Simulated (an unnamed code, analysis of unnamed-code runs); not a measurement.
# O_i (6-fold void) in Na2WO4 (Fd-3m), charge −2, part 2 of 2

How does the lattice of Na2WO4 (Fd-3m) respond to O_i (6-fold void) at charge −2, and which states lie at the filling edge? The model is a cell of 56 host atoms with 1 O put in.

unnamed code; plane-wave PAW DFT, PBEsol; relaxation and single points of a defect supercell at fixed charge in a uniform background.

So far: Set-up; Relaxing the atoms, PBEsol.

### 3. Levels and charges at this geometry

Level of this step: plane-wave PAW DFT, PBEsol; single point of a charged defect supercell on the structure relaxed with PBEsol; PAW set soft_1 (unnamed code).

This run also reports how far each state near the gap is spread, and the spin density at the nuclei.

qm2_M2.point/input.yaml

```yaml
crystal:
  checkpoint: "../qm2_M2.relax_smeared.run"
  host: checkpoint
total_charge: -2
basis:
  ecutwfc: 420
  xc_grid: 2
hamiltonian:
  xc: pbesol
  pseudopotentials: { kind: paw, paw: { folder: soft_1 }, xc_functional: pbe }
kpoints:
  mp_grid: { grid: [1, 1, 1] }
magnetization:
  spin_polarized: true
  initial_magnetization: 2
  spin_locking: { lock_magnetization: hard }
scf:
  occupations: { method: fermi_dirac, width: 0.01 }
  max_iter: 80
output:
  forces: true
  eigenvalues: true
  charged_corrections:
    epsilon: 2.86
    static_epsilon: 6.1
    defect_position: [0.625, 0.398085, 0.351915]
  eigenstates: { localisation: true }
  populations: true
  efg: {}
  band_densities: [{ bands: [v1, v1] }, { bands: [c1, c1] }]
  write_density: true
  write_potential: true
  volumetric_format: npy
checkpoint:
  read: "../qm2_M2.relax_smeared.run"
  write: "../qm2_M2.point.run"
  compress: false
  write_wavefunctions: false
  write_every: 100000
```

Started as:

```
$ dft run input.yaml --threads 4 --pin off --max-ram 11304MiB --backend cpu --events-out ev --progress --plain --runs-dir out
```

Numbers of over 12 decimals in the logs are rounded to 6 here.

The log of the run:

```text
[...]
crystal.checkpoint: the structure is that of <dir>, a `relax` run, at its step 25: its result, under pbesol at a charge of -2 e; 57 atoms read, 0 with a starting moment; crystal.structure_sha256 for this input is
W: output.efg is read without spin–orbit coupling, which moves field gradients at and beside such atoms by some per cent and up to a factor of two; PAW files take it under magnetization.noncollinear and magnetization.spin_orbit
[...]
Crystal: 57 atoms, lattice volume = 755.765 Å³
Basis set: ecut = 420 eV, 14771 PW (Γ), exchange–correlation on 128×128×128 points (8 copies of the dense FFT grid, shifted against one another)
Bands: 286, of which v1, the nominal top of the filled ones, is band 228 counted from 1 (227 counted from 0)
Symmetry: 1 space group operations
[...]
k-points: 1
[...]
Starting moments: Σ|m| = 2 μB on 57 of 57 sites; this step starts from the density that it was given
[...]
SCF iter   1: F=—  HF=-124202.179080 eV  |F-HF|=—  |Δ(HF+E_count)|=         —  Δρ=5.61e-7 (↑5.61e-7 ↓3.69e-7)  dr2=1.28e-8  dr2_m=2.18e-10  M=2.000 μB ∫|m|=2.121 μB  β_m=0.30  ethr=8.92e-12  ⟨swp⟩=4.0  Hψ=1435  notcnv=0
[...]
SCF iter   2: F=-124202.179080 eV  HF=-124202.179080 eV  |F-HF|=7.28e-10  |Δ(HF+E_count)|=   1.95e-9  Δρ=1.73e-7 (↑1.73e-7 ↓1.26e-7)  dr2=1.02e-9  dr2_m=2.29e-11  M=2.000 μB ∫|m|=2.121 μB  ethr=2.81e-12  ⟨swp⟩=6.0  Hψ=2391  notcnv=0
SCF 1 converged in 2 iterations: F = -124202.179080 eV  dr2 = 1.02e-9
[...]
SCF converged after 2 iterations
Magnetization: 2.0000 μB (229.0000 up, 227.0000 down)
Absolute magnetization: 2.1269 μB (∫|ρ↑−ρ↓|, with the PAW one-centre terms)
[...]
Per-site moments (μB) at R_I (Å): [(0.000731727, 0.918922), (0.00302598, 0.976772), (0.00108841, 0.909501), [... 54 left out ...]
Free energy (F): -124202.179080 eV
[...]
Internal energy: -124202.179079 eV  (E = F + TS)
E sigma→0 (E₀):  -124202.179080 eV
Entropy (-TS):   -0.000001 eV (-0.000 meV/atom)
Fermi energy:    8.070104 (↑ 9.327091, ↓ 6.186523) eV
[...]
--- Forces (eV/Å), atoms counted from 1 ---
  atom   1  Na     0.00179977    -0.00031689     0.00005636
  atom   2  Na    -0.00016001     0.00071293     0.00071548
  [... 6 atoms left out ...]
  atom   9  Na     0.00058922     0.00038821     0.00065413
  [... 9 atoms left out ...]
  atom  19  W     -0.00179406     0.00085029    -0.00243420
  [... 4 atoms left out ...]
  atom  24  W      0.00137974    -0.00022767     0.00002636
  [... 6 atoms left out ...]
  atom  31  O     -0.00075956    -0.00240438     0.00118458
  [... 3 atoms left out ...]
  atom  35  O     -0.00088700     0.00010506     0.00074185
  [... 3 atoms left out ...]
  atom  39  O      0.00048037    -0.00100077     0.00090053
  [... 7 atoms left out ...]
  atom  47  O     -0.00035042     0.00062523     0.00037069
  [... 4 atoms left out ...]
  atom  52  O     -0.00018667     0.00174092     0.00136476
  atom  53  O      0.00010509    -0.00015414    -0.00119511
  [... 3 atoms left out ...]
  atom  57  O     -0.00113070    -0.00052274     0.00149350
  max |Σ_I F_I| component: 1.33e-4 eV/Å
--- PAW observables at the nuclei: V_zz in 10²¹ V/m², potentials from the cell's mean, atoms counted from 1 ---
  [... 16 lines on atoms farther from the defect left out ...]
  atom   9  Na V_zz =    +0.882047   η = 0.4690   by run symmetry: allowed
            electrostatic potential = -979.762864 V   contact ρ = 5895.127815 e/Å³   contact ρ_s (e/Å³): all electrons +0.045188, valence +0.043753
  [... 18 lines on atoms farther from the defect left out ...]
  atom  19  W  V_zz =   -24.771653   η = 0.3003   by run symmetry: allowed
[...]
atom  24  W  V_zz =   +32.572861   η = 0.3894   by run symmetry: allowed
[...]
atom  31  O  V_zz =    -2.075877   η = 0.9200   by run symmetry: allowed
[...]
atom  35  O  V_zz =    +2.835002   η = 0.1166   by run symmetry: allowed
[...]
atom  39  O  V_zz =    +2.587285   η = 0.9789   by run symmetry: allowed
[...]
atom  47  O  V_zz =    +3.225919   η = 0.1553   by run symmetry: allowed
[...]
atom  52  O  V_zz =    +6.173033   η = 0.6151   by run symmetry: allowed
[...]
atom  53  O  V_zz =    +2.288996   η = 0.8747   by run symmetry: allowed
[...]
atom  57  O  V_zz =   +10.221163   η = 0.3596   by run symmetry: allowed
[...]
--- Charged-cell corrections in eV (Makov–Payne, q = -2.000 e, ε = 2.860 of the electrons, 6.100 with the ions) ---
[...]
E_corr1          = +3.136594  (monopole, q²α_M/2εL)
  F Makov-Payne    = n/a  (the rows are of the electrons' constant alone; dft place-levels tells what screens the charge)
[...]
--- Band table (eV) ---
[...]
--- Löwdin populations: 57 sites ---
  site symbol       q [e]    m [muB]
     0     Na      8.2922     0.0133
     1     Na      8.2956     0.0195
  [... 6 atoms left out ...]
     8     Na      8.2878     0.0073
  [... 9 atoms left out ...]
    18      W     12.3240     0.1224
  [... 4 atoms left out ...]
    23      W     12.3210     0.1036
  [... 6 atoms left out ...]
    30      O      6.7508     0.1348
  [... 3 atoms left out ...]
    34      O      6.7714     0.0245
  [... 3 atoms left out ...]
    38      O      6.7978     0.0018
  [... 7 atoms left out ...]
    46      O      6.7787     0.0322
  [... 4 atoms left out ...]
    51      O      6.6847     0.3994
    52      O      6.8062     0.0008
  [... 3 atoms left out ...]
    56      O      6.6889     0.4873
  spilling = 0.004824 (of n_electrons = 456.000000)
--- Band densities, each state counted as filled ---
  window                                       electrons  max residual (eV)  cut levels
  bands: [v1, v1]                    1.000000 + 1.000000             1.0e-5           0
  bands: [c1, c1]                    1.000000 + 1.000000             9.5e-6           0
```

It took 15 s on 4 threads of Arm Neoverse V1, shared host; peak memory 1.4 GiB; 54 s of CPU time.

States next to the filling edge at the first k-point, on the run's own zero (eigenstates.tsv). The participation number counts the atoms that a state is spread over, of 57; bands count from 0.

| spin | band | energy (eV) | occupation | participation | largest share on | share |
| --- | --- | --- | --- | --- | --- | --- |
| down | 221 | 4.581 | 1.00 | 8.6 | O47 | 0.19 |
| down | 222 | 4.588 | 1.00 | 9.2 | O31 | 0.23 |
| down | 223 | 4.667 | 1.00 | 11.6 | O39 | 0.15 |
| down | 224 | 4.875 | 1.00 | 5.7 | O52 | 0.37 |
| down | 225 | 5.232 | 1.00 | 5.9 | O31 | 0.29 |
| down | 226 | 5.436 | 1.00 | 5.2 | O57 | 0.34 |
| down | 227 | 6.938 | 0.00 | 3.4 | O57 | 0.41 |
| down | 228 | 9.357 | 0.00 | 40.3 | W20 | 0.07 |
| down | 229 | 9.509 | 0.00 | 11.6 | W22 | 0.18 |
| down | 230 | 9.515 | 0.00 | 10.0 | W22 | 0.21 |
| down | 231 | 9.518 | 0.00 | 12.7 | W23 | 0.19 |
| up | 223 | 4.588 | 1.00 | 10.5 | O53 | 0.18 |
| up | 224 | 4.645 | 1.00 | 6.6 | O52 | 0.33 |
| up | 225 | 4.981 | 1.00 | 7.1 | O42 | 0.20 |
| up | 226 | 5.190 | 1.00 | 6.3 | O57 | 0.27 |
| up | 227 | 5.848 | 1.00 | 4.3 | O57 | 0.33 |
| up | 228 | 9.203 | 1.00 | 27.1 | W19 | 0.10 |
| up | 229 | 9.452 | 0.00 | 16.7 | W19 | 0.18 |
| up | 230 | 9.490 | 0.00 | 16.3 | W18 | 0.14 |
| up | 231 | 9.496 | 0.00 | 12.7 | W22 | 0.21 |
| up | 232 | 9.506 | 0.00 | 13.6 | W23 | 0.21 |
| up | 233 | 9.525 | 0.00 | 14.8 | W18 | 0.18 |

Under PBEsol at the zone centre alone, the highest filled state is spin up, spread over 27 of 57 atoms, and the lowest empty one, 2.27 eV below it, is spin down, spread over 3 of 57 atoms.

Valence electrons by atom (Löwdin), nearest atoms first, with the excess over far atoms of the same element, which can also hold differences between inequivalent host sites (the log counts sites from 0):

| atom | distance from the centre (Å) | electrons | excess |
| --- | --- | --- | --- |
| O57 | 0.75 | 6.689 | -0.052 |
| W19 | 1.87 | 12.324 | 0.018 |
| W24 | 1.94 | 12.321 | 0.015 |
| O35 | 2.28 | 6.771 | 0.030 |
| O31 | 2.37 | 6.751 | 0.010 |
| O39 | 2.37 | 6.798 | 0.057 |
| O53 | 2.37 | 6.806 | 0.065 |
| O47 | 2.40 | 6.779 | 0.038 |

The largest moments in the atoms' spheres: O57 0.43, O52 0.34, O31 0.11, W19 0.05, W24 0.04, W20 0.03 μB.

Contact couplings A = (2/3) μ0 ge μB gN μN ρs / (2S h), for each element's most abundant magnetic isotope:

| atom | isotope | distance from the centre (Å) | contact spin density (e/Å³) | A (MHz) |
| --- | --- | --- | --- | --- |
| W24 | 183W | 1.94 | 2.97 | 41.5 |
| W17 | 183W | 5.20 | 2.82 | 39.4 |
| W19 | 183W | 1.87 | 2.67 | 37.3 |
| W20 | 183W | 4.93 | 2.66 | 37.2 |
| W21 | 183W | 5.18 | 2.45 | 34.2 |
| W22 | 183W | 4.80 | 2.29 | 31.9 |
| W18 | 183W | 4.77 | 2.19 | 30.6 |
| W23 | 183W | 5.00 | 2.03 | 28.4 |
| O57 | 17O | 0.75 | 0.598 | -26.9 |
| Na11 | 23Na | 3.35 | 0.301 | 26.4 |

Spin density in the bc plane at fractional x = 0.625, through the centre, with atoms of Na and O within 0.45 Å of it.

Ten even steps from '_' (-0.07 × 1e-1 e/Å³) to '@' (7.09 × 1e-1 e/Å³), each cell a mean:
```
____________________________________________________
____________________________________________________
____________________________________________________
____________________________________________________
____________________________________________________
____________________________________________________
____________________________________________________
____________________________________________________
____________________________________________..______
____________________________________________________
__________________________________....______________
__________________________________====..____________
______________________________..**%%==..____________
______________________________..##**________________
________________________::::____....________________
______________________..%%@@::______________________
____________________::%%@@++..______________________
____________________..==--__________________________
____________________________________________________
____________________________________________________
________________..--..______________________________
________________..::..______________________________
________________..__________________________________
____________________________________________________
```
Columns run along b (9.1 Å), rows up along c (9.1 Å). Atoms in or near the plane, at fractional coordinates: Na at (0.37, 0.86), Na at (0.89, 0.37), Na at (0.13, 0.62), Na at (0.62, 0.11), O at (0.34, 0.10), O at (0.88, 0.64), O at (0.15, 0.37), O at (0.63, 0.85), O at (0.38, 0.61), O at (0.88, 0.11), O at (0.11, 0.88), O at (0.66, 0.46), O at (0.47, 0.31).

Electrostatic potential energy in the bc plane at fractional x = 0.625, through the centre, with atoms of Na and O within 0.45 Å of it. With pseudopotentials it is smooth inside the atoms' cores, unlike the true potential.

Ten even steps from '_' (-50 eV) to '@' (11 eV), each cell a mean:
```
%%%%%%%%@@@@@@@@@@@@@@@@@@@@@@@@@@@@@@@@@@@@@@@@%%%%
%%**----##@@@@@@##==++##@@@@@@%%####@@@@@@@@@@@@@@%%
@@++::::==@@@@%%--____==%%@@@@++::--##@@@@@@@@@@@@@@
@@##----**@@@@%%--____--%%@@%%==..::**@@@@@@@@@@@@@@
@@@@%%%%@@@@@@@@##====##@@@@@@**====##%%%%@@@@@@@@@@
@@@@@@@@@@@@@@@@@@%%%%@@@@@@@@@@%%%%%%%%%%%%@@@@@@@@
@@@@%%%%%%@@@@@@@@@@@@@@@@@@@@@@@@@@%%%%%%%%####@@@@
@@%%==::==%%@@@@%%****%%@@@@@@@@@@@@%%%%%%**----++@@
@@**..____**@@@@++::::++@@@@@@@@@@@@@@@@@@++::::==@@
@@##::__..##@@@@++::::++%%@@@@@@@@@@@@@@@@%%++==##@@
@@%%##++##%%@@@@%%**++##%%%%@@@@@@%%@@@@@@@@@@@@@@@@
@@@@@@@@@@@@@@@@@@@@@@%%%%%%%%%%==--++@@@@@@@@@@@@@@
@@@@@@@@@@@@@@@@@@@@@@%%%%%%%%**::..--%%@@@@%%%%%%@@
@@@@%%**++%%@@@@@@@@@@@@%%%%@@##==--++%%@@%%--::==%%
@@@@**::::==%%@@@@@@@@##**##@@@@%%##@@@@@@**______##
@@@@**::::==%%@@@@@@%%==::--%%@@@@@@@@@@@@##..__::##
@@@@%%**++##%%%%%%@@##--..--##@@@@@@@@@@@@%%**++##@@
@@@@@@@@@@%%####%%@@%%**==**@@@@@@@@@@@@@@@@@@@@@@@@
@@@@@@@@@@%%%%%%%%@@@@@@@@@@@@@@%%@@@@@@@@@@@@@@@@@@
@@@@@@@@@@@@%%%%####@@@@@@@@%%++==**%%@@@@@@****##@@
@@@@@@@@@@@@@@**----**@@@@@@**____..##@@@@##--::==%%
@@@@@@@@@@@@@@++::::++@@@@@@++____..##@@@@**--::==%%
%%%%@@@@@@@@@@##====##@@@@@@%%++--**%%@@@@@@**++##%%
%%%%@@@@@@@@@@@@@@@@@@@@@@@@@@@@%%@@@@@@@@@@@@@@%%%%
```
Columns run along b (9.1 Å; values clipped at the 3rd and 97th percentile), rows up along c (9.1 Å). Atoms in or near the plane, at fractional coordinates: Na at (0.37, 0.86), Na at (0.89, 0.37), Na at (0.13, 0.62), Na at (0.62, 0.11), O at (0.34, 0.10), O at (0.88, 0.64), O at (0.15, 0.37), O at (0.63, 0.85), O at (0.38, 0.61), O at (0.88, 0.11), O at (0.11, 0.88), O at (0.66, 0.46), O at (0.47, 0.31).

Valence density in the bc plane at fractional x = 0.625, through the centre, with atoms of Na and O within 0.45 Å of it. It is the smooth field of the valence electrons, not physical close to the nuclei.

Ten steps, logarithmic in the rise over the least value, from '_' (0 e/Å³) to '@' (19 e/Å³), each cell a mean:
```
::------::..____......________......__________......
::==****==::____::++++::____..--====::..__________..
::++####++::....**@@@@**....--++##**==::__________..
::==****==::__..**@@@@**....--**####++::..__________
..::----::..____--****--____::==**++==::..__________
____......________....______..::----::::....::....__
____..::..______..::::..________........::--====--..
..::++##**::__..--++++--..____________..::==**##++::
..--%%@@%%==..::++####++::..__________..::++####**--
..--##@@##--..::++####++--..____..........--++**==::
__..--==--..__..--++++==::....::----::......::::::..
______....______..::::::::::::==++**++::..__________
____..::::..________......::::==##%%**--..__......__
__..--++++==::______..::::::::==**##++--..::**##++..
..::++####++--..__..::==++==::::--==--....==%%@@%%--
..::++####++--......==**##**--........____--##@@##::
__..--++++==::....::==**##**==..__________..--==--..
____..::::::::::....--==**++--..____________....____
________....::::::::::::::::......________..::::..__
__________..::--====--......::++**==..__..--==++==::
..________..::++****==::____==%%@@##--__::==####**--
..________..::++####++::..__==%%@@##--__::==####**--
....________::==****==::____::++**==..__..--++++==--
::......____..::----::..______......______..::::::::
```
Columns run along b (9.1 Å), rows up along c (9.1 Å). Atoms in or near the plane, at fractional coordinates: Na at (0.37, 0.86), Na at (0.89, 0.37), Na at (0.13, 0.62), Na at (0.62, 0.11), O at (0.34, 0.10), O at (0.88, 0.64), O at (0.15, 0.37), O at (0.63, 0.85), O at (0.38, 0.61), O at (0.88, 0.11), O at (0.11, 0.88), O at (0.66, 0.46), O at (0.47, 0.31).

### 4. Results

```
charge                                                                 : −2
total moment                                                           : 2.00 μB, locked in the input
energy over the lowest state of this charge, uncorrected               : 2.90 eV
energy gained in the first finished relaxation of this state as set up : 5.09 eV, from the start as set up
largest displacement from the places given at the start                : 0.81 Å
neighbours of O57                                                      : W 2.02, O 2.17, W 2.26, Na 2.27, O 2.32, O 2.58, Na 2.60, O 2.62 Å
highest filled state at the first k-point                              : spin up, spread over 27 of 57 atoms
lowest empty state at the first k-point                                : 2.27 eV below it, spin down, spread over 3 of 57 atoms
largest moment in an atom's sphere                                     : 0.43 μB on O57
```

**Reading.** At charge −2 the cell relaxes by 5.09 eV from its start (a figure that depends in part on that start) in its first finished relaxation; after the last one (PBEsol) atoms stand up to 0.81 Å from the places given at the start; at the first k-point the highest filled state is spread over 27 of 57 atoms and the lowest empty one lies 2.27 eV below it. Another run of this charge, with another spin or start, lies 2.90 eV lower under PBEsol at the zone centre alone, so this is not the ground state. The energy fell by 5.090 eV from the randomly displaced start; against the sites as typed, O52 ends farthest off, by 0.81 Å. O57 ends 0.75 Å from where it was put, so the defect's name tells the start alone. What this leaves open: sampling at the zone centre alone can move energies of charged and open-shell states by tenths of an eV or more in cells of this size; PBEsol makes the gap too small and tends to spread out bound carriers; spin–orbit coupling, which can matter with heavy atoms, is left out.

[Logs are printed without paths, hosts, clocks, repeated set-up lines and the standing remarks that a program may print on its own settings, such as how far it seeks lower states.]

[Hosts, paths, dates, database ids (printed as entryN), source tags and the programs' standing remarks are cut or masked in the printed files.]

[A defect's name tells the site on which it was built; relaxed atoms can leave that site.]

[For some hosts the program warned that the k-mesh of the response run may be too coarse for force constants and the static dielectric constant; such warnings are not shown here.]
